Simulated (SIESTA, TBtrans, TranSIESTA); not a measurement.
# Green-function transport: H2 between adatoms on two Pt(111) faces, 3 x 3 cell (relaxed at zero bias, lead layers held), part 4 of 4

The experiment to be met: platinum break junctions in hydrogen at 4.2 K show a sharp histogram peak just below 1 G0, assigned to one H2 molecule in the contact (Measurement of the conductance of a hydrogen molecule (2002), arXiv cond-mat/0208407). Aim: how much does the transmission of H2 between adatoms on two Pt(111) faces, 3 x 3 cell (relaxed at zero bias, lead layers held) hang on the level of theory, and what does each level cost? The current runs along the third cell vector; the first and last atoms are layers of the leads.

SIESTA 5.4.2, TBtrans 5.4.2 and TranSIESTA 5.4.2; PBE, numerical atomic orbitals (SZP), PseudoDojo norm-conserving files converted to PSML; other levels are named step by step (the session's first sound run).

So far, conductance (G₀): step 5 (T(E) at 0 V, case PBE, SZP, periodic) 0.901; step 7 (case basis SZ) 0.971; step 9 (case basis DZP) 0.913; step 11 (LDA PseudoDojo norm-conserving, case functional LDA) 0.906; step 12 (case transverse k mesh 1×1) 0.481.

**14. T(E) at 0 V**

This step: PBE, numerical atomic orbitals (SZP), PseudoDojo norm-conserving files converted to PSML; open system by non-equilibrium Green functions (TBtrans 5.4.2).

The input, TBT.fdf:

```
TS.Voltage 0 eV
%block TBT.k
  4 0 0 0.0
  0 4 0 0.0
  0 0 1 0.0
%endblock TBT.k
%block TBT.Contour.line
  from -1.02 eV to 1.02 eV
  delta 0.04 eV
  method mid-rule
%endblock TBT.Contour.line
TBT.T.Bulk true
TBT.DOS.Gf true
TBT.T.Eig 5
TBT.Elecs.Eta 0.0001 eV
%include DEV.fdf
```

Command:

```sh
$ OMP_NUM_THREADS=1 mpirun -n 8 tbtrans TBT.fdf > open.tbt0.out
```

Log:

```text
[set-up: chosen lines alone; mixer, timer, moment and ruler lines and repeats of a warning are left out throughout]
                           *  WELCOME TO TBtrans  *
reinit: Reading from file TBT.fdf
reinit: System Label: DEV
tbt: Number of transport k-points = 10
tbt: Electronic temperature (reference)             =  300.0000 K
tbt: No applied bias
tbt:           >> Electrodes <<
tbt: >> Left
tbt:   Chemical shift                               =    0.000000 eV
tbt:   Electronic temperature                       =  300.000000 K
tbt:   Electrode self-energy imaginary Eta          =  0.1000E-03 eV
tbt: >> Right
tbt:   Chemical shift                               =    0.000000 eV
tbt:   Electronic temperature                       =  300.000000 K
tbt:   Electrode self-energy imaginary Eta          =  0.1000E-03 eV
ts:              >> TBtrans contour <<
 Left principal cell is perfect!
 Right principal cell is perfect!
Region (22): [A]-device
  [ 28 -- 49 ]
  [ 1 -- 27 ]
  [ 28 -- 31 ]
  [ 50 -- 76 ]
  [ 31 -- 49 ]
Region (2): [TRI] device region
tbt: [memory] sum of electrode and sparse: 32.559 MB
tbt: Estimated file size of DEV.TBT.nc: 1.914 MB
[...]
Currents (ensure entire Fermi function window):
Left -> Right, V [V] / I [A]:  0.00000     V /  0.00000     A
Left -> Right, V [V] / P [W]:  0.00000     V /  0.00000     W
```

Run time: 8.2 min. Hardware: 8 MPI ranks of Arm Neoverse N1, shared host; peak memory 0.84 GiB.

The run finished with changed settings (negf = true); it serves as a test.

The cycle met its tolerances with 3.3 electrons missing, so this case is not a sound solution and its transmission is not used. The charge balance is the check that shows it.

The two runs compared:

| quantity | this run | sound run | difference |
| --- | --- | --- | --- |
| transmission at the Fermi level | 0.89994 | 0.90440 | -0.00445 |
| conductance (G₀) | 0.89236 | 0.90111 | -0.00875 |

**15. Levels compared**

This step: transmission of one junction over levels of basis, functional and code, with cost (SIESTA post-processed).

The levels are set side by side. They share one geometry, unless a row names other leads, so they differ by the settings that each row names.

Times from shared hosts; unsound rungs are left out. Ladder, by row:

```
                level  program  T at E_F, sum over listed spins  conductance (G0)  r.m.s. of T(E) from the first row  core-minutes, all zero-bias steps
   PBE, SZP, periodic  TBtrans                           0.9044            0.9011                                  0                              219.6
             basis SZ  TBtrans                           0.9739            0.9715                             0.2008                              109.5
            basis DZP  TBtrans                           0.9122            0.9131                            0.02046                              570.8
       functional LDA  TBtrans                             0.91            0.9056                              0.012                              219.3
transverse k mesh 1×1  TBtrans                           0.4714            0.4815                             0.5234                              160.1
```

1e-10 stands for smaller values and for energies where a level's lead has no channel. The transmission by energy, zero at the Fermi level:

| energy (eV) | PBE, SZP, periodic | basis SZ | basis DZP | functional LDA | transverse k mesh 1×1 |
| --- | --- | --- | --- | --- | --- |
| -1.000 | 0.428 | 0.766 | 0.438 | 0.446 | 0.0793 |
| -0.840 | 0.390 | 0.873 | 0.388 | 0.370 | 0.125 |
| -0.760 | 0.696 | 0.917 | 0.642 | 0.698 | 0.298 |
| -0.720 | 0.606 | 0.930 | 0.574 | 0.597 | 0.420 |
| -0.560 | 0.713 | 0.982 | 0.707 | 0.717 | 0.820 |
| -0.440 | 0.822 | 0.991 | 0.837 | 0.823 | 0.912 |
| -0.280 | 0.999 | 0.995 | 0.996 | 1.00 | 0.899 |
| -0.160 | 0.938 | 0.981 | 0.927 | 0.937 | 0.827 |
| 0.000 | 0.904 | 0.974 | 0.912 | 0.910 | 0.471 |
| 0.160 | 0.901 | 0.992 | 0.921 | 0.908 | 0.315 |
| 0.280 | 0.931 | 0.934 | 0.944 | 0.934 | 0.231 |
| 0.440 | 0.949 | 0.863 | 0.948 | 0.949 | 0.191 |
| 0.560 | 0.952 | 0.782 | 0.945 | 0.952 | 0.221 |
| 0.680 | 0.978 | 0.752 | 0.915 | 0.977 | 0.843 |
| 0.720 | 0.952 | 0.743 | 0.905 | 0.924 | 0.530 |
| 0.840 | 0.891 | 0.767 | 0.873 | 0.888 | 0.00407 |
| 1.000 | 0.849 | 0.764 | 0.830 | 0.847 | 0.00185 |

**16. Outcome**

```json
{
 "conductance, PBE, SZP, periodic": "0.901 G₀",
 "conductance, basis SZ": "0.971 G₀",
 "conductance, basis DZP": "0.913 G₀",
 "conductance, functional LDA": "0.906 G₀",
 "conductance, transverse k mesh 1×1": "0.481 G₀",
 "largest force component left on a free atom in the relaxation shown, at its settings": "0.0421 eV/Å"
}
```

With T(E) at one k-point, a test of sampling and no level, the conductance is 0.481 G0. The conductance is 0.913 G0 by basis DZP and spans 0.901 (PBE, SZP, periodic) to 0.971 G0 (basis SZ) over the 4 levels of the ladder counted here; side tests aren't counted. So the choice hardly matters here. Against the experiment, the case PBE, SZP, periodic gives 0.901 G0, which agrees; 4 of the 5 cases fall between 0.85 and 1 G0. A histogram averages over many geometries, of which this is one. Among rungs that give a conductance the cost spans 110 to 571 core-minutes on shared hosts, where costs within about 30 % count as alike and the number of cycles enters too; among the ladder's rungs the cheapest within 10 % of the conductance by PBE, SZP, periodic is basis SZ, a match at the Fermi level that need not hold over the whole curve. The lower face lies in the electrode layer itself, so the junction's own Hamiltonian is kept there and the leads enter by their self-energies alone. T(E) is not on one transverse mesh throughout (4×4 and 1×1), so differences between cases hold the meshes' errors too. Spin-orbit coupling is left out. Of the session's 20 records, 6 are not shown: repeated electrode runs and relaxations, cycles of the same form as earlier ones, some side tests of settings, or summaries that rest on unsound runs.

[Logs are printed without paths, hosts, clocks, repeated set-up lines and the standing remarks that a program may print on its own settings, such as how far it seeks lower states.]

[Hosts, paths, dates, database ids (printed as entryN), source tags and the programs' standing remarks are cut or masked in the printed files.]

[The hand estimate by Mott's formula is printed only where it lies within 25 % of the full integral.]
